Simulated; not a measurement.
## The gap of CdSe (F-43m): a ladder of methods and an error budget

Wanted: the gap of CdSe (F-43m) by functionals, hybrids and G0W0, carried to the basis limit, with what remains uncertain.

Program: an electronic-structure code. Level of theory: density functionals, hybrids, G0W0, plane waves, PAW. Results are calculated unless marked as measured.

**Experimental background.**

- Gap 1.69 ± 0.02 eV: direct gap from (alpha E)^2 extrapolation; spectroscopic ellipsometry; 300 K; film (fully relaxed MBE film, 304 nm) on GaAs(100) (“Band gap bowing of binary alloys: Experimental results compared to theoretical tight-binding supercell calculations for CdZnSe”, 2010, arxiv:1007.2297).

This is a report of a sequence of runs, with most program output left out.

In doubt: masses and optical values from hybrid runs of this build are listed as unsure (step 13), which bears on the screening that GW takes from such a start.

## 1. Starting point

Symmetry: F-43m, No. 216, cubic system. The conventional cell has a = 6.050 Å, b = 6.050 Å, c = 6.050 Å, α = 90.00°, β = 90.00°, γ = 90.00°. Cd has 4 Se at 2.62 Å nearest. Nearest to Se lie 4 Cd at 2.62 Å. Farther neighbours and most contacts between anions are not listed.

As a file:

```cif
data_structure
_symmetry_space_group_name_H-M 'P 1'
_symmetry_Int_Tables_number 1
_cell_length_a 4.2780
_cell_length_b 4.2780
_cell_length_c 4.2780
_cell_angle_alpha 60.000
_cell_angle_beta 60.000
_cell_angle_gamma 60.000
_cell_volume 55.36
loop_
_atom_site_label
_atom_site_type_symbol
_atom_site_fract_x
_atom_site_fract_y
_atom_site_fract_z
_atom_site_occupancy
Cd1 Cd 0.00000 0.00000 0.00000 1
Se2 Se 0.75000 0.75000 0.75000 1
```

Geometry: measured lattice cell, ions relaxed with PBE; the structure entry is the Materials Project's. The runs that relaxed it are not among those shown.

## 2. PBE bands

The cheap functional maps the bands first; the places of the edges decide which points the dearer methods must see.

This step: DFT, PBE, plane waves, PAW; PAW set soft_1.

input.yaml reads:

```yaml
crystal:
  lattice:
    - [0.0, 3.025, 3.025]
    - [3.025, 0.0, 3.025]
    - [3.025, 3.025, 0.0]
  atoms:
    - { symbol: Cd, position: [0.0, 0.0, 0.0] }
    - { symbol: Se, position: [0.75, 0.75, 0.75] }
kpoints:
  mp_grid: { grid: [6, 6, 6] }
  band_path:
    path:
      - [[0.0, 0.0, 0.0], [-0.5, -0.5, 0.0], [-0.375, -0.375, 0.25]]
      - [[-0.375, 0.0, 0.375], [0.0, 0.0, 0.0], [0.0, 0.0, 0.5], [-0.5, -0.25, 0.25], [-0.5, -0.5, 0.0]]
    npoints: 10
hamiltonian:
  xc: pbe
  pseudopotentials: { kind: paw, paw: { folder: soft_1 } }
scf:
  occupations: { method: fermi_dirac, width: 0.02 }
  n_extra_bands: 4
output:
  eigenvalues: true
  write_density: true
  write_potential: true
  elf: true
  volumetric_format: npy
```

On the command line:

```
dft run input.yaml --threads 3 --pin off --max-ram 92160MiB --backend cuda --events-out ev --progress --plain --runs-dir out --devices 1 --max-vram 13GiB
```

Wall time 12 s (1 × NVIDIA H100 80GB HBM3 (shared by 6 runs) with 3 threads of AMD EPYC 7R13 (Zen 3), shared host); peak memory 0.9 GiB.

Numbers from this step:

| Quantity | Value |
| --- | --- |
| filled bands | 18 |
| gap | 0.6390 eV |
| valence top at | Γ |
| conduction bottom at | Γ |
| least direct gap | 0.6390 eV |

The gap is direct, at Γ.

Electronic bands along the path, in eV, zero at the top of the highest nominally filled band:

| point | band 15 | band 16 | band 17 | band 18 | band 19 | band 20 | band 21 | band 22 |
| --- | --- | --- | --- | --- | --- | --- | --- | --- |
| Γ | -7.59 | 0.00 | 0.00 | 0.00 | 0.64 | 5.94 | 5.94 | 5.94 |
| halfway | -7.56 | -2.59 | -1.06 | -1.06 | 3.33 | 4.21 | 7.68 | 7.68 |
| X | -7.22 | -4.15 | -1.91 | -1.91 | 3.12 | 3.78 | 9.16 | 10.31 |
| halfway | -7.18 | -4.13 | -2.19 | -1.81 | 3.39 | 4.16 | 8.81 | 9.65 |
| U | -7.13 | -4.09 | -2.59 | -1.56 | 3.72 | 5.19 | 8.30 | 8.64 |
| jump to K | -7.13 | -4.09 | -2.59 | -1.56 | 3.72 | 5.19 | 8.30 | 8.64 |
| halfway | -7.55 | -2.98 | -1.44 | -0.44 | 3.22 | 5.70 | 6.35 | 6.68 |
| Γ | -7.59 | 0.00 | 0.00 | 0.00 | 0.64 | 5.94 | 5.94 | 5.94 |
| halfway | -7.59 | -2.70 | -0.41 | -0.41 | 2.33 | 5.98 | 6.47 | 6.47 |
| L | -7.29 | -4.48 | -0.77 | -0.77 | 2.42 | 6.46 | 6.46 | 7.45 |
| halfway | -7.20 | -4.22 | -2.03 | -1.26 | 3.91 | 5.45 | 6.87 | 8.05 |
| W | -7.09 | -4.06 | -2.29 | -2.28 | 5.10 | 5.21 | 6.51 | 7.60 |
| halfway | -7.15 | -4.11 | -2.10 | -2.10 | 3.86 | 4.35 | 8.44 | 8.46 |
| X | -7.22 | -4.15 | -1.91 | -1.91 | 3.12 | 3.78 | 9.16 | 10.31 |

ELF in the ac plane of a cell with a along [110], b along [-110] and c along [001] of the cube at fractional y = 0.000, with atoms of Cd and Se within 0.2 Å of it. It is the smooth field of the valence electrons, not physical close to the nuclei.

Ten even steps from '_' (0.01) to '@' (0.88), each cell a mean:
```
%%++--::..::::....::==##%%++--::..::::....::==##
==--::....______..::--====--::....______..::--==
::::....__________..::::::::....__________..::::
......______________..........______________....
________________________________________________
________________________________________________
__________....____________________....__________
______..::--==--..____________..::--==--..______
____..==**######++::________..==**######++::____
__..==**%%%%%%%%##++::____..==**%%%%%%%%##++::__
__::++%%%%**++##%%##--..__::++%%%%**++##%%##--..
..::**%%##--..++%%##==....::**%%##--..++%%##==..
..::++%%%%==--**%%##--....::++%%%%==--**%%##--..
--::::**%%%%##%%%%==::----::::**%%%%##%%%%==::--
**==::--##%%%%%%++::--++**==::--##%%%%%%++::--++
@@**--::--****++::::==%%@@**--::--****++::::==%%
```
Columns run along a (8.6 Å), rows up along c (6.0 Å), edges of the conventional cell, whose origin can differ from the input's. Atoms in or near the plane, at fractional coordinates: Cd at (0.50, 0.00), Cd at (0.00, 0.00), Se at (0.75, 0.25), Se at (0.25, 0.25).

Valence density in the ac plane of a cell with a along [110], b along [-110] and c along [001] of the cube at fractional y = 0.000, with atoms of Cd and Se within 0.2 Å of it. It is the smooth field of the valence electrons, not physical close to the nuclei.

Ten steps, logarithmic in the rise over the least value, from '_' (0 e/Å³) to '@' (42 e/Å³), each cell a mean:
```
%%**--..__________..++##%%**--..__________..++##
++==..____________..::++++==..____________..::++
....__________________......__________________..
________________________________________________
________________________________________________
________________________________________________
________________________________________________
________________________________________________
__________....____________________....__________
________..::::....______________..::::....______
______..::++**--..____________..::++**--..______
______..==%%@@**::..__________..==%%@@**::..____
____....--##%%++::..________....--##%%++::..____
--::....::----::......----::....::----::......--
**++::..............==****++::..............==**
%%##--..__________::++%%%%##--..__________::++%%
```
Columns run along a (8.6 Å), rows up along c (6.0 Å), edges of the conventional cell, whose origin can differ from the input's. Atoms in or near the plane, at fractional coordinates: Cd at (0.50, 0.00), Cd at (0.00, 0.00), Se at (0.75, 0.25), Se at (0.25, 0.25).

## 3. LDA

A second semilocal functional shows how much of the gap hangs on that choice alone.

This step: DFT, LDA, plane waves, PAW; PAW set soft_1.

input.yaml reads:

```yaml
crystal:
  lattice:
    - [0.0, 3.025, 3.025]
    - [3.025, 0.0, 3.025]
    - [3.025, 3.025, 0.0]
  atoms:
    - { symbol: Cd, position: [0.0, 0.0, 0.0] }
    - { symbol: Se, position: [0.75, 0.75, 0.75] }
kpoints:
  mp_grid: { grid: [6, 6, 6] }
  band_path:
    path:
      - [0.0, 0.0, 0.0]
      - [-0.5, -0.5, 0.0]
      - [-0.375, -0.375, 0.25]
      - [-0.375, 0.0, 0.375]
      - [0.0, 0.0, 0.5]
      - [-0.5, -0.25, 0.25]
    npoints: 1
hamiltonian:
  xc: lda
  pseudopotentials: { kind: paw, paw: { folder: soft_1 }, xc_functional: pbe }
scf:
  occupations: { method: fixed }
  n_extra_bands: 4
output:
  eigenvalues: true
```

Run time: 3.9 s. Hardware: 1 × NVIDIA H100 80GB HBM3 (shared by 6 runs) with 3 threads; peak memory 0.86 GiB; 3.2 s of CPU time.

This step gave:

```yaml
gap: 0.3606 eV
valence_top_at: Γ
conduction_bottom_at: Γ
least_direct_gap: 0.3606 eV
```

The gap stands −0.28 eV against PBE.

## 4. PBE+SOC

Spin-orbit coupling can split or shift the edges; a non-collinear run measures by how much.

This step: DFT, PBE with spin-orbit coupling, plane waves, PAW; PAW set soft_1.

input.yaml, the sections that differ from step 3:

```yaml
hamiltonian:
  xc: pbe
  pseudopotentials: { kind: paw_fr, paw: { folder: soft_1 } }
scf:
  occupations: { method: fermi_dirac, width: 0.02 }
  n_extra_bands: 8
magnetization:
  noncollinear: true
  spin_orbit: true
output:
  eigenvalues: true
  write_density: true
  write_potential: true
  elf: true
  volumetric_format: npy
# crystal, kpoints: as in step 3
```

The job ended after 8.2 s (1 × NVIDIA H100 80GB HBM3 (shared by 6 runs) with 3 threads; peak memory 1 GiB).

Numbers from this step:

```yaml
gap: 0.5208 eV
valence_top_at: Γ
conduction_bottom_at: Γ
least_direct_gap: 0.5208 eV
```

The gap stands −0.12 eV against PBE.

## 5. r2SCAN

r2SCAN sits between gradient functionals and hybrids in what it does to gaps, at little more than semilocal cost.

This step: DFT, r2SCAN, plane waves, PAW; PAW set soft_1.

input.yaml, the sections that differ from step 4:

```yaml
hamiltonian:
  xc: r2scan
  pseudopotentials: { kind: paw, paw: { folder: soft_1 } }
scf:
  occupations: { method: fixed }
  n_extra_bands: 4
output:
  eigenvalues: true
# crystal, kpoints: as in step 4
# magnetization: removed
```

Elapsed: 7.5 s, on 1 × NVIDIA H100 80GB HBM3 (shared by 6 runs) with 3 threads; peak memory 0.98 GiB; 4 s of CPU time.

Numbers from this step:

```
gap                  : 1.123 eV
valence top at       : Γ
conduction bottom at : Γ
least direct gap     : 1.123 eV
```

The gap stands +0.48 eV against PBE.

## 6. HSE06

The screened hybrid is the usual rung above semilocal functionals: a quarter of exact exchange, cut off beyond a few ångström.

This step: DFT, HSE06, plane waves, PAW; PAW set soft_1.

Edit input.yaml of step 5 so:

```diff
@@ -9,3 +9,3 @@
 kpoints:
-  mp_grid: { grid: [6, 6, 6] }
+  mp_grid: { grid: [4, 4, 4] }
   band_path:
@@ -20,3 +20,3 @@
 hamiltonian:
-  xc: r2scan
+  xc: hse06
   pseudopotentials: { kind: paw, paw: { folder: soft_1 } }
```

The job ended after 18 s (1 × NVIDIA H100 80GB HBM3 (shared by 6 runs) with 3 threads; peak memory 1.1 GiB; 12 s of CPU time).

This step gave:

```
gap                  : 1.601 eV
valence top at       : Γ
conduction bottom at : Γ
least direct gap     : 1.601 eV
```

The gap stands +0.96 eV against PBE.

## 7. PBE0

PBE0 keeps its quarter of exact exchange at all distances, which suits crystals with ε∞ near 4 best.

This step: DFT, PBE0, plane waves, PAW; PAW set soft_1.

Edit input.yaml of step 6 so:

```diff
@@ -20,3 +20,3 @@
 hamiltonian:
-  xc: hse06
+  xc: pbe0
   pseudopotentials: { kind: paw, paw: { folder: soft_1 } }
```

The job ended after 7.8 s (1 × NVIDIA H100 80GB HBM3 (shared by 6 runs) with 3 threads; peak memory 1.1 GiB).

This step gave:

| Item | Value |
| --- | --- |
| gap | 2.250 eV |
| valence top at | Γ |
| conduction bottom at | Γ |
| least direct gap | 2.250 eV |

The gap stands +1.61 eV against PBE.

## 8. DDH-PBE0

Here the share of exact exchange is set once to one over ε∞ of the semilocal ground state, the screening that GW applies at long range.

This step: DFT, dielectric-dependent PBE0 (fraction 1/eps_inf of PBE), plane waves, PAW; PAW set soft_1.

input.yaml, the sections that differ from step 7:

```yaml
crystal:
  lattice:
    - [0.0, 3.025, 3.025]
    - [3.025, 0.0, 3.025]
    - [3.025, 3.025, 0.0]
  atoms:
    - { symbol: Cd, position: [0.0, 0.0, 0.0] }
    - { symbol: Se, position: [0.75, 0.75, 0.75] }
  host: atoms
hamiltonian:
  xc:
    exchange: pbe
    correlation: pbe
    exx: { coeff: inverse_dielectric }
  pseudopotentials: { kind: paw, paw: { folder: soft_1 } }
output:
  eigenvalues: true
  write_density: true
  write_potential: true
  elf: true
  volumetric_format: npy
# kpoints, scf: as in step 7
```

The job ended after 26 s (1 × NVIDIA H100 80GB HBM3 (shared by 6 runs) with 3 threads; peak memory 1.2 GiB).

Numbers from this step:

```
gap                     : 1.451 eV
valence top at          : Γ
conduction bottom at    : Γ
least direct gap        : 1.451 eV
exact-exchange fraction : 0.1300
```

The gap stands +0.81 eV against PBE; the share of exchange is 0.130, one over an ε∞ of 7.7.

## 9. Dielectric tensor

The response to a uniform field gives ε∞, a yardstick for the screening that GW builds on its mesh.

This step: dielectric response by perturbation theory, PBE, plane waves, PAW; PAW set soft_1.

input.yaml reads:

```yaml
crystal:
  lattice:
    - [0.0, 3.025, 3.025]
    - [3.025, 0.0, 3.025]
    - [3.025, 3.025, 0.0]
  atoms:
    - { symbol: Cd, position: [0.0, 0.0, 0.0] }
    - { symbol: Se, position: [0.75, 0.75, 0.75] }
kpoints:
  mp_grid: { grid: [6, 6, 6] }
hamiltonian:
  xc: pbe
  pseudopotentials: { kind: paw, paw: { folder: soft_1 } }
scf:
  occupations: { method: fixed }
dielectric: {}
```

Elapsed: 23 s, on 1 × NVIDIA H100 80GB HBM3 (shared by 6 runs) with 3 threads; peak memory 1.3 GiB; 30 s of CPU time.

This step gave:

* stated error of ε∞: 0.022

One over ε∞ averages 0.13, well under the quarter of exact exchange in PBE0, which by this rule of thumb may open the gap too far, though a start with so narrow a gap overstates ε∞.

High-frequency dielectric tensor:

```
7.69 0.00 0.00
0.00 7.69 0.00
0.00 0.00 7.69
```

## 10. G0W0, 4×4×4 mesh, 58 empty bands, screening to 60 eV, PAW set soft_1 files

G0W0 replaces the xc potential by the self-energy, built once from these orbitals. Only a window of levels is corrected, while the sums run over the empty bands that the input names. This step takes PAW set soft_1 files.

This step: G0W0 on PBE, plane waves, PAW; PAW set soft_1.

input.yaml, the sections that differ from step 9:

```yaml
kpoints:
  mp_grid: { grid: [4, 4, 4] }
gw:
  n_empty_bands: 58
  ecut_chi: 60
  qp_bands: [v2, c2]
  qp_kpoints: band_edges
  screening: { model: contour_deformation }
# crystal, hamiltonian, scf: as in step 9
# dielectric: removed
```

Elapsed: 6.8 s, on 1 × NVIDIA H100 80GB HBM3 (shared by 6 runs) with 3 threads; peak memory 0.99 GiB.

This step gave:

```
bands summed                                 : 76
RPA ε∞ on this mesh (eigenvalues)            : 37.69, 37.69, 37.69
plane waves in the screening matrix          : 59
G0W0 gap on the mesh                         : 1.131 eV
k of the valence top                         : 0, 0, 0
k of the conduction bottom                   : 0, 0, 0
starting gap on the mesh                     : 0.6266 eV
least direct G0W0 gap on the computed points : 1.131 eV
```

The gap on the mesh goes from 0.63 eV to 1.13 eV, a correction of +0.50 eV. Between the two edge states, bare exchange in place of the xc potential would open the gap by 6.46 eV, and correlation takes back 5.95 eV.

## 11. G0W0, 4×4×4 mesh, 165 empty bands, screening to 120 eV, PAW set soft_1 files

Bands and screening cutoff are moved together, since each hides the error of the other.

Edit input.yaml of step 10 so:

```diff
@@ -16,4 +16,4 @@
 gw:
-  n_empty_bands: 58
-  ecut_chi: 60
+  n_empty_bands: 165
+  ecut_chi: 120
   qp_bands: [v2, c2]
```

Elapsed: 10 s, on 1 × NVIDIA H100 80GB HBM3 (shared by 6 runs) with 3 threads; peak memory 1.1 GiB.

Numbers from this step:

```yaml
bands_summed: 183
rpa_eps_infinity_on_this_mesh_eigenvalues: 37.56, 37.56, 37.56
plane_waves_in_the_screening_matrix: 169
g0w0_gap_on_the_mesh: 1.205 eV
k_of_the_valence_top: 0, 0, 0
k_of_the_conduction_bottom: 0, 0, 0
starting_gap_on_the_mesh: 0.6266 eV
least_direct_g0w0_gap_on_the_computed_points: 1.205 eV
```

Against the run with 4×4×4 mesh, 58 empty bands, screening to 60 eV, PAW set soft_1 files, the gap moves by +0.07 eV.

## 12. G0W0, 4×4×4 mesh, 355 empty bands, screening to 200 eV, PAW set soft_1 files

Edit input.yaml of step 11 so:

```diff
@@ -16,4 +16,4 @@
 gw:
-  n_empty_bands: 165
-  ecut_chi: 120
+  n_empty_bands: 355
+  ecut_chi: 200.0
   qp_bands: [v2, c2]
```

The job ended after 17 s (1 × NVIDIA H100 80GB HBM3 (shared by 6 runs) with 3 threads; peak memory 1.3 GiB).

This step gave:

```yaml
bands_summed: 373
rpa_eps_infinity_on_this_mesh_eigenvalues: 37.56, 37.56, 37.56
plane_waves_in_the_screening_matrix: 339
q_points_in_the_mesh: 64
g0w0_gap_on_the_mesh: 1.209 eV
k_of_the_valence_top: 0, 0, 0
k_of_the_conduction_bottom: 0, 0, 0
starting_gap_on_the_mesh: 0.6266 eV
z_at_the_valence_top: 0.7171
z_at_the_conduction_bottom: 0.7456
least_direct_g0w0_gap_on_the_computed_points: 1.209 eV
```

Against the run with 4×4×4 mesh, 165 empty bands, screening to 120 eV, PAW set soft_1 files, the gap moves by +0.005 eV.

Limits: finite bands, cutoff and mesh; mesh may overstate the screening; no spin-orbit coupling; coarse k mesh. v1 is the top filled band, c1 the lowest empty one. Levels before and after the correction, in eV, zero at the valence-band top of each column:

|  | conduction bottom | valence top |
| --- | --- | --- |
| Kohn-Sham | 0.63 | 0.00 |
| G0W0 | 1.21 | 0.00 |

|  | level | occupation | energy (eV) |
| --- | --- | --- | --- |
| Kohn-Sham | Γ v2-v1 | 2 | 0.000 |
| Kohn-Sham | Γ c1 | 0 | 0.627 |
| Kohn-Sham | Γ c2 | 0 | 5.925 |
| G0W0 | Γ v2-v1 | 2 | 0.000 |
| G0W0 | Γ c1 | 0 | 1.209 |
| G0W0 | Γ c2 | 0 | 6.634 |

The parts of the quasiparticle energy at the two band edges (eV; QP = start + Σx + Σc − Vxc):

| run | edge | start | Σx | Σc | Vxc | Z | QP |
| --- | --- | --- | --- | --- | --- | --- | --- |
| 76 bands | valence top | 7.55 | -20.14 | 2.43 | -17.52 | 0.72 | 7.36 |
| 76 bands | conduction bottom | 8.18 | -8.93 | -3.52 | -12.77 | 0.75 | 8.50 |
| 183 bands | valence top | 7.55 | -20.14 | 2.10 | -17.52 | 0.72 | 7.04 |
| 183 bands | conduction bottom | 8.18 | -8.93 | -3.78 | -12.77 | 0.75 | 8.24 |
| 373 bands | valence top | 7.55 | -20.14 | 1.97 | -17.52 | 0.72 | 6.91 |
| 373 bands | conduction bottom | 8.18 | -8.93 | -3.90 | -12.77 | 0.75 | 8.12 |

## 13. G0W0@HSE06, 4×4×4 mesh, 165 empty bands, screening to 120 eV, PAW set soft_1 files

One-shot GW remembers its start. Another functional's orbitals and levels show by how much. Bands and cutoff differ from the step before, so it is read against an earlier run that matches them.

This step: G0W0 on HSE06, plane waves, PAW; PAW set soft_1.

Edit input.yaml of step 12 so:

```diff
@@ -11,3 +11,3 @@
 hamiltonian:
-  xc: pbe
+  xc: hse06
   pseudopotentials: { kind: paw, paw: { folder: soft_1 } }
@@ -16,4 +16,4 @@
 gw:
-  n_empty_bands: 355
-  ecut_chi: 200.0
+  n_empty_bands: 165
+  ecut_chi: 120
   qp_bands: [v2, c2]
```

The job ended after 25 s (1 × NVIDIA H100 80GB HBM3 (shared by 6 runs) with 3 threads; peak memory 1.3 GiB; 23 s of CPU time).

This step gave:

* bands summed: 183
* RPA ε∞ on this mesh (eigenvalues): 7.831, 7.831, 7.831
* plane waves in the screening matrix: 169
* G0W0 gap on the mesh: 1.846 eV
* k of the valence top: 0, 0, 0
* k of the conduction bottom: 0, 0, 0
* starting gap on the mesh: 1.601 eV
* least direct G0W0 gap on the computed points: 1.846 eV

Against the run with 4×4×4 mesh, 165 empty bands, screening to 120 eV, PAW set soft_1 files on PBE, the gap moves by +0.64 eV, while the start moved by +0.97 eV.

(Part 1 of 2 ends here.)

[Paths, hosts, dates, memory and timing lines, banners, echoed tables and standing remarks are left out of the program output.]

[Logs are printed without paths, hosts, clocks, repeated set-up lines and the standing remarks that a program may print on its own settings, such as how far it seeks lower states.]

[Runs of the session that timed out or met a known fault of the program may be left out.]

[Cells called generated may have been cut or substituted from an entry of the Crystallography Open Database or the Materials Project.]

[Hosts, paths, dates, database ids (printed as entryN), source tags and the programs' standing remarks are cut or masked in the printed files.]
